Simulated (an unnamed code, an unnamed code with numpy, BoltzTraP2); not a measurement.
# ZnO (zincite): deformation potentials from strained cells, part 2 of 2

What does a small strain do to the gap and valleys of ZnO (zincite)?

unnamed code; DFT PBE, scalar-relativistic, plane waves, PAW.

So far. Step 5 (Strained cell: uniform, -0.5 %): The pressure is 7.23 GPa.

### 8. Strained cell: along z, +0.5 % (continued)

From the run's Fermi level; bands 1 to 18 are filled. Levels at the listed points:

| k1 | k2 | k3 | band 16 (eV) | band 17 (eV) | band 18 (eV) | band 19 (eV) | band 20 (eV) | band 21 (eV) |
| --- | --- | --- | --- | --- | --- | --- | --- | --- |
| 0 | 0 | 0 | -0.4827 | -0.3951 | -0.3951 | 0.395 | 4.822 | 7.801 |
| 0 | 0 | 0 | -0.4827 | -0.3951 | -0.3951 | 0.395 | 4.822 | 7.801 |

### 9. Strained cell: along z, -0.5 %

The same strain reversed: the difference of the two runs gives the linear term.

The cell differs from the one that the last finished run ended in (c 5.232 → 5.180 Å).

input.yaml reads:

```yaml
crystal:
  lattice:
    - [3.2493078425, 0.0, 0.0]
    - [-1.6246539213, 2.8139831364, 0.0]
    - [0.0, 0.0, 5.179680455]
  atoms:
    - { symbol: Zn, position: [0.3333333333, 0.6666666667, 0.4989844651] }
    - { symbol: Zn, position: [0.6666666667, 0.3333333333, -0.0010155349] }
    - { symbol: O, position: [0.6666666667, 0.3333333333, 0.3800255349] }
    - { symbol: O, position: [0.3333333333, 0.6666666667, 0.8800255349] }
kpoints:
  mp_grid: { grid: [9, 9, 4] }
hamiltonian:
  xc: pbe
scf:
  occupations: { method: gaussian, width: 0.01 }
  n_extra_bands: 8
output:
  forces: true
  stress: true
  eigenvalues: true
  eigenstates: { kpoints: [[0.0, 0.0, 0.0], [0.0, 0.0, 0.0]] }
  write_potential: true
  volumetric_format: npy
relax:
  adjacent_minimum: "off"
  f_tol: 0.002
  max_steps: 30
```

Run with:

```bash
> dft run input.yaml --threads 4 --pin off --max-ram 9216MiB --backend cpu --events-out ev --progress --plain --runs-dir out
```

Numbers of over 12 decimals in the logs are rounded to 6 here.

The program printed:

```text
[...]
Crystal: 4 atoms, lattice volume = 47.360 Å³
Basis set: ecut = 420 eV, 941 PW (Γ), exchange–correlation on 48×48×72 points (8 copies of the dense FFT grid, shifted against one another)
Bands: 26, of which v1, the nominal top of the filled ones, is band 18 counted from 1 (17 counted from 0)
Symmetry: 12 space group operations
[...]
--- Relaxed structure (4 steps of the walk, 4 accepted, 0 SCFs on fresh bases) ---
  F+E_penalty+E_count = -7773.65820427 eV   max|allowed force component| = 1.311e-3 eV/Å
  atoms:
    - { symbol: Zn, position: [0.333333, 0.666667, 0.498303] }
    - { symbol: Zn, position: [0.666667, 0.333333, -0.00169692] }
    - { symbol: O, position: [0.666667, 0.333333, 0.380707] }
    - { symbol: O, position: [0.333333, 0.666667, 0.880707] }
[key lines of the parts left out:]
SCF converged after 4 iterations
Free energy (F): -7773.658204 eV
Fermi energy:    7.706417 eV
P = ⅓ Tr σ = 5.6465 GPa (56.465 kbar)
```

The job ended after 4.6 s (4 threads of Arm Neoverse V2, shared host; peak memory 0.39 GiB; 17 s of CPU time).

From the run's Fermi level; bands 1 to 18 are filled. Levels at the listed points:

| k1 | k2 | k3 | band 16 (eV) | band 17 (eV) | band 18 (eV) | band 19 (eV) | band 20 (eV) | band 21 (eV) |
| --- | --- | --- | --- | --- | --- | --- | --- | --- |
| 0 | 0 | 0 | -0.497 | -0.4084 | -0.4084 | 0.4083 | 4.809 | 7.906 |
| 0 | 0 | 0 | -0.497 | -0.4084 | -0.4084 | 0.4083 | 4.809 | 7.906 |

### 10. Deformation potentials

Levels of different cells share no zero. Differences between bands need none; single edges are taken against the potential at the nuclei.

This step: DFT PBE, scalar-relativistic, plane waves, PAW (unnamed code with numpy post-processing).

Numbers from this step:

* modulus for uniform scaling (Voigt): 150.4 GPa
* conduction volume potential: -4.046 eV, from the electrostatic potential at the nuclei
* valence volume potential: -2.628 eV, from the electrostatic potential at the nuclei
* longitudinal constants: 204.9, 204.9, 213.9 GPa, along x, y and z of the run's Cartesian frame, ions relaxed
* effective acoustic potentials: 4.14, 2.66 eV, electrons and holes, as the scattering model takes them: the volume part, with a shear part where a uniaxial potential or b and d were obtained; below cubic symmetry the r.m.s. over the strain directions that were run, each counted once
* bulk modulus: 150.4 GPa
* volume deformation potential of the gap: -1.418 eV, dE_gap/dlnV
* pressure coefficient of the gap: 9.5 meV/GPa

Central differences at +-0.005; hydro per unit volume strain; mean over a degenerate set; potential at the nuclei: smooth potential under a Gaussian of 0.2 Å, mean over atoms; neither reference gives absolute potentials. Deformation, by row:

| strain | band | point | kx (Å⁻¹) | ky (Å⁻¹) | kz (Å⁻¹) | dE/d(strain), from the electrostatic potential at the nuclei (eV) | the same from the deepest semicore band (eV) | lowest branch less the mean (eV) | highest branch less the mean (eV) |
| --- | --- | --- | --- | --- | --- | --- | --- | --- | --- |
| hydro | conduction | Γ | 0 | 0 | 0 | -4.046 | - | - | - |
| hydro | valence | Γ | 0 | 0 | 0 | -2.628 | - | 0 | 0 |
| xx | conduction | Γ | 0 | 0 | 0 | -3.869 | - | - | - |
| xx | valence | Γ | 0 | 0 | 0 | -3.091 | - | -1.238 | 1.238 |
| zz | conduction | Γ | 0 | 0 | 0 | -4.4 | - | - | - |
| zz | valence | Γ | 0 | 0 | 0 | -1.736 | - | 0 | 0 |

One per cent more volume, by uniform scaling, moves the gap of 0.80 eV by -14 meV.

### 11. Summary of results

* modulus for uniform scaling (Voigt): 150.4 GPa
* conduction volume potential: -4.046 eV, from the electrostatic potential at the nuclei
* valence volume potential: -2.628 eV, from the electrostatic potential at the nuclei
* longitudinal constants: 204.9, 204.9, 213.9 GPa, along x, y and z of the run's Cartesian frame, ions relaxed
* effective acoustic potentials: 4.14, 2.66 eV, electrons and holes, as the scattering model takes them: the volume part, with a shear part where a uniaxial potential or b and d were obtained; below cubic symmetry the r.m.s. over the strain directions that were run, each counted once
* bulk modulus: 150.4 GPa
* volume deformation potential of the gap: -1.418 eV, dE_gap/dlnV
* pressure coefficient of the gap: 9.5 meV/GPa

What this shows: The gap changes by -1.42 eV per unit of uniform volume strain, and by 10 meV per GPa of hydrostatic pressure. Uniform shrinking of the cell opens the gap. Differences between bands need no reference. Shifts of a single edge depend on the reference, and the one used here is not absolute. The cell is held at the given size, where this functional leaves a pressure of 4.9 GPa; gaps, masses and elastic constants belong to that cell. Heavy hole masses rest on level differences of a few meV, which the changing plane-wave count disturbs at this cutoff; they can be off by a quarter.

Calculation against experiment:

```
                 quantity  measured              PBE
band gap (least gap) (eV)      3.38  0.80 (-2.58 eV)
```

Measured values from pmc:10652265 (2023).

**Verdict.** The band gap is off by -2.58 eV: a clear miss. Local and semilocal functionals usually give gaps below the measured ones. Zero-point and thermal motion shift the measured gap.

[Launcher and loader lines and one remark on files are left out of these logs.]

[Logs are printed without paths, hosts, clocks, repeated set-up lines and the standing remarks that a program may print on its own settings, such as how far it seeks lower states.]

[Hosts, paths, dates, database ids (printed as entryN), source tags and the programs' standing remarks are cut or masked in the printed files.]
